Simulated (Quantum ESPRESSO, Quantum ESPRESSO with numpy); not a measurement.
# MgS (Niningerite): deformation potentials from strained cells

Aim: how do the band edges of MgS (Niningerite) move and split under small strains?

Program: Quantum ESPRESSO 7.5. Level of theory: DFT PBEsol, scalar-relativistic, plane waves, PseudoDojo norm-conserving pseudopotentials. Results are calculated unless marked as measured.

Most raw output is cut from this account.

### 1. Set-up

The structure is cubic, space group Fm-3m (No. 225). The conventional cell has a = 5.203 Å, b = 5.203 Å, c = 5.203 Å, α = 90.00°, β = 90.00°, γ = 90.00°. Nearest to Mg lie 6 S at 2.60 Å. S has 6 Mg at 2.60 Å nearest. Farther neighbours and most contacts between anions are not listed.

### 2. Ground state

The self-consistent density of the unstrained cell, on which its band runs build.

Input file scf.in:

```
 &control
    calculation='scf',
    prefix='x',
    outdir='./tmp',
    pseudo_dir='./pseudo',
    tprnfor=.true.,
    tstress=.true.,
 /
 &system
    ibrav=0,
    nat=2,
    ntyp=2,
    ecutwfc=84.0,
    occupations='fixed',
    nbnd=10,
 /
 &electrons
    conv_thr=1.0d-12,
    mixing_beta=0.7,
    electron_maxstep=100,
 /
ATOMIC_SPECIES
 Mg     24.3050  Mg.upf
 S      32.0600  S.upf
CELL_PARAMETERS angstrom
     0.000000000    2.601650000    2.601650000
     2.601650000    0.000000000    2.601650000
     2.601650000    2.601650000    0.000000000
ATOMIC_POSITIONS crystal
 Mg     0.000000000   0.000000000   0.000000000
 S      0.500000000   0.500000000   0.500000000
K_POINTS automatic
 8 8 8 0 0 0
```

On the command line:

```console
$ OMP_NUM_THREADS=1 mpirun -n 4 pw.x -nk 4 -in scf.in > scf.out
```

Run time: 7 s. Hardware: 4 MPI ranks of Arm Neoverse V1, shared host; peak memory 0.08 GiB.

Numbers from this step:

| Item | Value |
| --- | --- |
| free energy | -1916.5332 eV |
| energy per atom | -958.2666 eV |
| volume per atom | 17.61 Å³ |
| pressure | -0.8860 GPa |
| gap on the ground-state mesh | 2.703 eV |

At this level the gap is 2.70 eV on the k-mesh of the self-consistent run, which can miss the band edges.

### 3. Effective masses

The curvature is taken from levels at small steps around each extremum, in 13 directions and at two step lengths.

Input file bands.in:

```
 &control
  verbosity = 'high'
    calculation='bands',
    prefix='x',
    outdir='./tmp',
    pseudo_dir='./pseudo',
 /
 &system
  nbnd = 16
    ibrav=0,
    nat=2,
    ntyp=2,
    ecutwfc=84.0,
    occupations='fixed',
 /
 &electrons
  diago_full_acc = .true.
  diago_thr_init = 1.0d-9
    conv_thr=1.0d-12,
    mixing_beta=0.7,
    electron_maxstep=100,
 /
ATOMIC_SPECIES
 Mg     24.3050  Mg.upf
 S      32.0600  S.upf
CELL_PARAMETERS angstrom
     0.000000000    2.601650000    2.601650000
     2.601650000    0.000000000    2.601650000
     2.601650000    2.601650000    0.000000000
ATOMIC_POSITIONS crystal
 Mg     0.000000000   0.000000000   0.000000000
 S      0.500000000   0.500000000   0.500000000
K_POINTS crystal
 159
   0.000000000 -0.500000000 -0.500000000 1
   0.000000000 -0.483437382 -0.483437382 1
   0.016562618 -0.500000000 -0.483437382 1
   0.016562618 -0.483437382 -0.500000000 1
   0.011711540 -0.488288460 -0.476576921 1
  -0.011711540 -0.488288460 -0.500000000 1
   0.011711540 -0.476576921 -0.488288460 1
  -0.011711540 -0.500000000 -0.488288460 1
      [... 151 more points cut here ...]
```

On the command line:

```console
$ OMP_NUM_THREADS=1 mpirun -n 4 pw.x -nk 4 -in bands.in > bands.out
```

Elapsed: 24 s, on 4 MPI ranks; peak memory 0.09 GiB; 98 s of CPU time.

This step gave:

```
gap                             : 2.703 eV
least direct gap at the extrema : 3.590 eV
```

Principal masses from central differences at 0.008 and 0.03 1/Å; none where several bands meet, where no mass tensor could be fitted or where the gap at the point is too small for a parabola; 0.04 and 0.08 1/Å away from Γ, extrapolated to zero step, since the plane-wave count jumps with k. Band extrema:

```csv
band,point,k1,k2,k3,valleys in the zone,degeneracy,E - E_VBM (eV),direct gap there (eV),m1 (m_e),m2 (m_e),m3 (m_e),DOS mass of one valley (m_e),conductivity mass (m_e),non-parabolicity (1/eV)
conduction,X,0,-0.5,-0.5,3,1,2.703,4.405,0.289,0.289,0.527,0.353,0.34,-
conduction,Γ,0,0,0,1,1,3.59,3.59,0.214,0.214,0.214,0.214,0.214,-
valence,Γ,0,0,0,1,3,0,3.59,-,-,-,-,-,-
```

The refined gap is 2.703 eV, within a few meV of the value on the ground-state mesh. The valence top is threefold here, which spin–orbit coupling would split.

### 4. Ground state of the strained cell: uniform, +1 %

Uniform scaling of the cell gives the volume potentials and the stiffness against it.

The cell differs from the one that the last finished run ended in (a 3.679 → 3.716 Å, b 3.679 → 3.716 Å, c 3.679 → 3.716 Å).

scf.in: that of step 2 with these lines changed.

```diff
@@ -17,3 +17,3 @@
  &electrons
-    conv_thr=1.0d-12,
+    conv_thr=1.0d-10,
     mixing_beta=0.7,
@@ -25,5 +25,5 @@
 CELL_PARAMETERS angstrom
-     0.000000000    2.601650000    2.601650000
-     2.601650000    0.000000000    2.601650000
-     2.601650000    2.601650000    0.000000000
+     0.000000000    2.627666500    2.627666500
+     2.627666500    0.000000000    2.627666500
+     2.627666500    2.627666500    0.000000000
 ATOMIC_POSITIONS crystal
@@ -32,2 +32,2 @@
 K_POINTS automatic
- 8 8 8 0 0 0
+ 6 6 6 0 0 0
```

On the command line:

```console
$ OMP_NUM_THREADS=1 mpirun -n 4 pw.x -nk 4 -in scf.in > scf.out
```

The job ended after 4 s (4 MPI ranks; peak memory 0.33 GiB; 16 s of CPU time).

The run ends at a pressure of -2.95 GPa.

### 5. Strained cell: uniform, +1 %

The levels at the band extrema in this cell.

Input file bands.in:

```
 &control
  verbosity = 'high'
    calculation='bands',
    prefix='x',
    outdir='./tmp',
    pseudo_dir='./pseudo',
 /
 &system
  nbnd = 16
    ibrav=0,
    nat=2,
    ntyp=2,
    ecutwfc=84.0,
    occupations='fixed',
 /
 &electrons
  diago_full_acc = .true.
  diago_thr_init = 1.0d-9
    conv_thr=1.0d-10,
    mixing_beta=0.7,
    electron_maxstep=100,
 /
ATOMIC_SPECIES
 Mg     24.3050  Mg.upf
 S      32.0600  S.upf
CELL_PARAMETERS angstrom
     0.000000000    2.627666500    2.627666500
     2.627666500    0.000000000    2.627666500
     2.627666500    2.627666500    0.000000000
ATOMIC_POSITIONS crystal
 Mg     0.000000000   0.000000000   0.000000000
 S      0.500000000   0.500000000   0.500000000
K_POINTS crystal
 4
   0.000000000  0.500000000  0.500000000 1
   0.500000000  0.000000000  0.500000000 1
   0.500000000  0.500000000  0.000000000 1
   0.000000000  0.000000000  0.000000000 1
```

On the command line:

```console
$ OMP_NUM_THREADS=1 mpirun -n 4 pw.x -nk 4 -in bands.in > bands.out
```

Run time: 1.3 s. Hardware: 4 MPI ranks; peak memory 0.33 GiB; 5.1 s of CPU time.

From the highest filled level of the list; bands 1 to 8 are filled. Levels at the listed points:

```
 k1   k2   k3  band 6 (eV)  band 7 (eV)  band 8 (eV)  band 9 (eV)  band 10 (eV)  band 11 (eV)
  0  0.5  0.5       -4.095       -1.637       -1.637        2.639         4.339         11.57
0.5    0  0.5       -4.095       -1.637       -1.637        2.639         4.339         11.57
0.5  0.5    0       -4.095       -1.637       -1.637        2.639         4.339         11.57
  0    0    0            0            0            0        3.361         7.857         7.857
```

### 6. Ground state of the strained cell: uniform, -1 %

The opposite sign, so that central differences cancel the even orders.

The cell differs from the one that the last finished run ended in (a 3.716 → 3.642 Å, b 3.716 → 3.642 Å, c 3.716 → 3.642 Å).

scf.in: that of step 4 with these lines changed.

```diff
@@ -25,5 +25,5 @@
 CELL_PARAMETERS angstrom
-     0.000000000    2.627666500    2.627666500
-     2.627666500    0.000000000    2.627666500
-     2.627666500    2.627666500    0.000000000
+     0.000000000    2.575633500    2.575633500
+     2.575633500    0.000000000    2.575633500
+     2.575633500    2.575633500    0.000000000
 ATOMIC_POSITIONS crystal
```

On the command line:

```console
$ OMP_NUM_THREADS=1 mpirun -n 4 pw.x -nk 4 -in scf.in > scf.out
```

The job ended after 3.9 s (4 MPI ranks; peak memory 0.33 GiB; 15 s of CPU time).

A gap read on the k-mesh alone can miss the band edges.

### 7. Strained cell: uniform, -1 %

bands.in: that of step 5 with these lines changed.

```diff
@@ -26,5 +26,5 @@
 CELL_PARAMETERS angstrom
-     0.000000000    2.627666500    2.627666500
-     2.627666500    0.000000000    2.627666500
-     2.627666500    2.627666500    0.000000000
+     0.000000000    2.575633500    2.575633500
+     2.575633500    0.000000000    2.575633500
+     2.575633500    2.575633500    0.000000000
 ATOMIC_POSITIONS crystal
```

On the command line:

```console
$ OMP_NUM_THREADS=1 mpirun -n 4 pw.x -nk 4 -in bands.in > bands.out
```

Wall time 1.3 s (4 MPI ranks); peak memory 0.33 GiB; 5.1 s of CPU time.

From the highest filled level of the list; bands 1 to 8 are filled. Levels at the listed points:

```
 k1   k2   k3  band 6 (eV)  band 7 (eV)  band 8 (eV)  band 9 (eV)  band 10 (eV)  band 11 (eV)
  0  0.5  0.5       -4.408       -1.772       -1.772        2.761         4.161         12.16
0.5    0  0.5       -4.408       -1.772       -1.772        2.761         4.161         12.16
0.5  0.5    0       -4.408       -1.772       -1.772        2.761         4.161         12.16
  0    0    0            0            0            0        3.827         7.821         7.821
```

### 8. Ground state of the strained cell: along z, +1 %

A stretch along z lowers the symmetry: it can split degenerate edges and shift valleys on the z axis against those on x and y.

The cell differs from the one that the last finished run ended in (a 3.642 → 3.698 Å, b 3.642 → 3.698 Å, c 3.642 → 3.679 Å, γ 60.0 → 59.7°).

scf.in: that of step 6 with these lines changed.

```diff
@@ -25,5 +25,5 @@
 CELL_PARAMETERS angstrom
-     0.000000000    2.575633500    2.575633500
-     2.575633500    0.000000000    2.575633500
-     2.575633500    2.575633500    0.000000000
+     0.000000000    2.601650000    2.627666500
+     2.601650000    0.000000000    2.627666500
+     2.601650000    2.601650000    0.000000000
 ATOMIC_POSITIONS crystal
```

On the command line:

```console
$ OMP_NUM_THREADS=1 mpirun -n 4 pw.x -nk 4 -in scf.in > scf.out
```

It took 6.5 s on 4 MPI ranks; peak memory 0.33 GiB.

The run ends at a pressure of -1.57 GPa.

### 9. Strained cell: along z, +1 %

bands.in: that of step 7 with these lines changed.

```diff
@@ -26,5 +26,5 @@
 CELL_PARAMETERS angstrom
-     0.000000000    2.575633500    2.575633500
-     2.575633500    0.000000000    2.575633500
-     2.575633500    2.575633500    0.000000000
+     0.000000000    2.601650000    2.627666500
+     2.601650000    0.000000000    2.627666500
+     2.601650000    2.601650000    0.000000000
 ATOMIC_POSITIONS crystal
```

On the command line:

```console
$ OMP_NUM_THREADS=1 mpirun -n 4 pw.x -nk 4 -in bands.in > bands.out
```

It took 1.3 s on 4 MPI ranks; peak memory 0.33 GiB.

From the highest filled level of the list; bands 1 to 8 are filled. Levels at the listed points:

| k1 | k2 | k3 | band 6 (eV) | band 7 (eV) | band 8 (eV) | band 9 (eV) | band 10 (eV) | band 11 (eV) |
| --- | --- | --- | --- | --- | --- | --- | --- | --- |
| 0 | 0.5 | 0.5 | -4.221 | -1.766 | -1.681 | 2.636 | 4.243 | 11.77 |
| 0.5 | 0 | 0.5 | -4.221 | -1.766 | -1.681 | 2.636 | 4.243 | 11.77 |
| 0.5 | 0.5 | 0 | -4.232 | -1.68 | -1.68 | 2.687 | 4.278 | 11.67 |
| 0 | 0 | 0 | -0.0428 | -0.0428 | 0 | 3.483 | 7.751 | 7.853 |

### 10. Ground state of the strained cell: along z, -1 %

The cell differs from the one that the last finished run ended in (a 3.698 → 3.661 Å, b 3.698 → 3.661 Å, α 60.2 → 59.8°, β 60.2 → 59.8°, γ 59.7 → 60.3°).

scf.in: that of step 8 with these lines changed.

```diff
@@ -25,4 +25,4 @@
 CELL_PARAMETERS angstrom
-     0.000000000    2.601650000    2.627666500
-     2.601650000    0.000000000    2.627666500
+     0.000000000    2.601650000    2.575633500
+     2.601650000    0.000000000    2.575633500
      2.601650000    2.601650000    0.000000000
```

On the command line:

```console
$ OMP_NUM_THREADS=1 mpirun -n 4 pw.x -nk 4 -in scf.in > scf.out
```

Wall time 6.3 s (4 MPI ranks); peak memory 0.33 GiB.

The run ends at a pressure of -0.08 GPa.

### 11. Strained cell: along z, -1 %

bands.in: that of step 9 with these lines changed.

```diff
@@ -26,4 +26,4 @@
 CELL_PARAMETERS angstrom
-     0.000000000    2.601650000    2.627666500
-     2.601650000    0.000000000    2.627666500
+     0.000000000    2.601650000    2.575633500
+     2.601650000    0.000000000    2.575633500
      2.601650000    2.601650000    0.000000000
```

On the command line:

```console
$ OMP_NUM_THREADS=1 mpirun -n 4 pw.x -nk 4 -in bands.in > bands.out
```

Wall time 1.3 s (4 MPI ranks); peak memory 0.33 GiB; 5.1 s of CPU time.

From the highest filled level of the list; bands 1 to 8 are filled. Levels at the listed points:

| k1 | k2 | k3 | band 6 (eV) | band 7 (eV) | band 8 (eV) | band 9 (eV) | band 10 (eV) | band 11 (eV) |
| --- | --- | --- | --- | --- | --- | --- | --- | --- |
| 0 | 0.5 | 0.5 | -4.32 | -1.768 | -1.681 | 2.724 | 4.221 | 11.91 |
| 0.5 | 0 | 0.5 | -4.32 | -1.768 | -1.681 | 2.724 | 4.221 | 11.91 |
| 0.5 | 0.5 | 0 | -4.307 | -1.771 | -1.771 | 2.672 | 4.184 | 12.02 |
| 0 | 0 | 0 | -0.0448 | 0 | 0 | 3.652 | 7.786 | 7.786 |

### 12. Ground state of the strained cell: shear along [111], +1 %

A shear along [111] gives the trigonal potential and C44.

The cell differs from the one that the last finished run ended in (a 3.661 → 3.716 Å, b 3.661 → 3.716 Å, c 3.679 → 3.716 Å, α 59.8 → 58.7°, β 59.8 → 58.7°, γ 60.3 → 58.7°).

scf.in: that of step 10 with these lines changed.

```diff
@@ -25,5 +25,5 @@
 CELL_PARAMETERS angstrom
-     0.000000000    2.601650000    2.575633500
-     2.601650000    0.000000000    2.575633500
-     2.601650000    2.601650000    0.000000000
+     0.052033000    2.627666500    2.627666500
+     2.627666500    0.052033000    2.627666500
+     2.627666500    2.627666500    0.052033000
 ATOMIC_POSITIONS crystal
```

On the command line:

```console
$ OMP_NUM_THREADS=1 mpirun -n 4 pw.x -nk 4 -in scf.in > scf.out
```

Elapsed: 6.6 s, on 4 MPI ranks; peak memory 0.33 GiB.

The run ends at a pressure of -0.84 GPa.

### 13. Strained cell: shear along [111], +1 %

bands.in: that of step 11 with these lines changed.

```diff
@@ -26,5 +26,5 @@
 CELL_PARAMETERS angstrom
-     0.000000000    2.601650000    2.575633500
-     2.601650000    0.000000000    2.575633500
-     2.601650000    2.601650000    0.000000000
+     0.052033000    2.627666500    2.627666500
+     2.627666500    0.052033000    2.627666500
+     2.627666500    2.627666500    0.052033000
 ATOMIC_POSITIONS crystal
```

On the command line:

```console
$ OMP_NUM_THREADS=1 mpirun -n 4 pw.x -nk 4 -in bands.in > bands.out
```

Elapsed: 1.3 s, on 4 MPI ranks; peak memory 0.33 GiB.

From the highest filled level of the list; bands 1 to 8 are filled. Levels at the listed points:

| k1 | k2 | k3 | band 6 (eV) | band 7 (eV) | band 8 (eV) | band 9 (eV) | band 10 (eV) | band 11 (eV) |
| --- | --- | --- | --- | --- | --- | --- | --- | --- |
| 0 | 0.5 | 0.5 | -4.345 | -1.922 | -1.67 | 2.59 | 4.175 | 11.7 |
| 0.5 | 0 | 0.5 | -4.345 | -1.922 | -1.67 | 2.59 | 4.175 | 11.7 |
| 0.5 | 0.5 | 0 | -4.345 | -1.922 | -1.67 | 2.59 | 4.175 | 11.7 |
| 0 | 0 | 0 | -0.2827 | 0 | 0 | 3.472 | 7.441 | 7.915 |

### 14. Ground state of the strained cell: shear along [111], -1 %

The same strain reversed: the difference of the two runs gives the linear term.

The cell differs from the one that the last finished run ended in (a 3.716 → 3.643 Å, b 3.716 → 3.643 Å, c 3.716 → 3.643 Å, α 58.7 → 61.3°, β 58.7 → 61.3°, γ 58.7 → 61.3°).

scf.in: that of step 12 with these lines changed.

```diff
@@ -25,5 +25,5 @@
 CELL_PARAMETERS angstrom
-     0.052033000    2.627666500    2.627666500
-     2.627666500    0.052033000    2.627666500
-     2.627666500    2.627666500    0.052033000
+    -0.052033000    2.575633500    2.575633500
+     2.575633500   -0.052033000    2.575633500
+     2.575633500    2.575633500   -0.052033000
 ATOMIC_POSITIONS crystal
```

On the command line:

```console
$ OMP_NUM_THREADS=1 mpirun -n 4 pw.x -nk 4 -in scf.in > scf.out
```

It took 6.6 s on 4 MPI ranks; peak memory 0.33 GiB.

The run ends at a pressure of -0.84 GPa.

### 15. Strained cell: shear along [111], -1 %

bands.in: that of step 13 with these lines changed.

```diff
@@ -26,5 +26,5 @@
 CELL_PARAMETERS angstrom
-     0.052033000    2.627666500    2.627666500
-     2.627666500    0.052033000    2.627666500
-     2.627666500    2.627666500    0.052033000
+    -0.052033000    2.575633500    2.575633500
+     2.575633500   -0.052033000    2.575633500
+     2.575633500    2.575633500   -0.052033000
 ATOMIC_POSITIONS crystal
```

On the command line:

```console
$ OMP_NUM_THREADS=1 mpirun -n 4 pw.x -nk 4 -in bands.in > bands.out
```

Wall time 1.3 s (4 MPI ranks); peak memory 0.33 GiB.

From the highest filled level of the list; bands 1 to 8 are filled. Levels at the listed points:

```csv
k1,k2,k3,band 6 (eV),band 7 (eV),band 8 (eV),band 9 (eV),band 10 (eV),band 11 (eV)
0,0.5,0.5,-4.427,-2.008,-1.749,2.507,4.093,11.62
0.5,0,0.5,-4.427,-2.008,-1.749,2.507,4.093,11.62
0.5,0.5,0,-4.427,-2.008,-1.749,2.507,4.093,11.62
0,0,0,-0.2656,-0.2656,0,3.393,7.495,7.495
```

### 16. Deformation potentials

Levels of different cells share no zero. Differences between bands need none; single edges are taken against the potential at the nuclei and a deep semicore band.

This step: DFT PBEsol, scalar-relativistic, plane waves, PseudoDojo norm-conserving pseudopotentials (Quantum ESPRESSO with numpy post-processing).

This step gave:

```
bulk modulus                            : 74.8 GPa
conduction volume potential             : 0.076 eV, from the deepest semicore band
valence volume potential                : 2.093 eV, from the deepest semicore band
C11                                     : 144.6 GPa
C12                                     : 39.7 GPa
C44                                     : 53.6 GPa
shear deformation potential b           : 1.461 eV (Bir-Pikus, valence band at Γ)
shear deformation potential d           : -5.276 eV (Bir-Pikus, valence band at Γ)
Ξu of the X valleys                     : 5.215 eV, Herring-Vogt Xi_u of that conduction valley
effective acoustic potentials           : 3.51, 6.95 eV, electrons and holes, as the scattering model takes them: the volume part, with a shear part where a uniaxial potential or b and d were obtained; below cubic symmetry the r.m.s. over the strain directions that were run, each counted once
volume deformation potential of the gap : -2.017 eV, dE_gap/dlnV
pressure coefficient of the gap         : 27 meV/GPa
```

Central differences at +-0.01; hydro per unit volume strain; trig: xy = yz = xz; mean over a degenerate set; potential at the nuclei: smooth potential under a Gaussian of 0.2 Å, mean over atoms; neither reference gives absolute potentials. Deformation, by row:

| strain | band | point | kx (Å⁻¹) | ky (Å⁻¹) | kz (Å⁻¹) | dE/d(strain), from the electrostatic potential at the nuclei (eV) | the same from the deepest semicore band (eV) | lowest branch less the mean (eV) | highest branch less the mean (eV) |
| --- | --- | --- | --- | --- | --- | --- | --- | --- | --- |
| hydro | conduction | X | -1.208 | 0 | 0 | -1.135 | 0.076 | - | - |
| hydro | valence | Γ | 0 | 0 | 0 | 0.883 | 2.093 | 0 | 0 |
| zz | conduction | X | -1.208 | 0 | 0 | -2.873 | -1.664 | - | - |
| zz | conduction | X | 0 | 0 | -1.208 | 2.343 | 3.552 | - | - |
| zz | valence | Γ | 0 | 0 | 0 | 0.886 | 2.095 | -1.461 | 2.921 |
| trig | conduction | X | -1.208 | 0 | 0 | 0.029 | 0.03 | - | - |
| trig | valence | Γ | 0 | 0 | 0 | 0.01 | 0.012 | -18.28 | 9.138 |

One per cent more volume, by uniform scaling, moves the gap of 2.70 eV by -20 meV.

### 17. What came out

* bulk modulus: 74.8 GPa
* conduction volume potential: 0.076 eV, from the deepest semicore band
* valence volume potential: 2.093 eV, from the deepest semicore band
* C11: 144.6 GPa
* C12: 39.7 GPa
* C44: 53.6 GPa
* shear deformation potential b: 1.461 eV (Bir-Pikus, valence band at Γ)
* shear deformation potential d: -5.276 eV (Bir-Pikus, valence band at Γ)
* Ξu of the X valleys: 5.215 eV, Herring-Vogt Xi_u of that conduction valley
* effective acoustic potentials: 3.51, 6.95 eV, electrons and holes, as the scattering model takes them: the volume part, with a shear part where a uniaxial potential or b and d were obtained; below cubic symmetry the r.m.s. over the strain directions that were run, each counted once
* volume deformation potential of the gap: -2.017 eV, dE_gap/dlnV
* pressure coefficient of the gap: 27 meV/GPa

**Reading.** The gap changes by -2.02 eV per unit of uniform volume strain, and by 27 meV per GPa of hydrostatic pressure. Uniform shrinking of the cell opens the gap. A stretch along a cube axis splits the equivalent conduction valleys, which repopulates them and changes the conductivity mass. Differences between bands need no reference. Shifts of a single edge depend on the reference, and neither one used here is absolute. Without spin–orbit coupling the valence top is threefold; the coupling would split off one band and change the heavy-hole masses.

[Launcher and loader lines and one remark on files are left out of these logs.]

[Logs are printed without paths, hosts, clocks, repeated set-up lines and the standing remarks that a program may print on its own settings, such as how far it seeks lower states.]

[Hosts, paths, dates, database ids (printed as entryN), source tags and the programs' standing remarks are cut or masked in the printed files.]
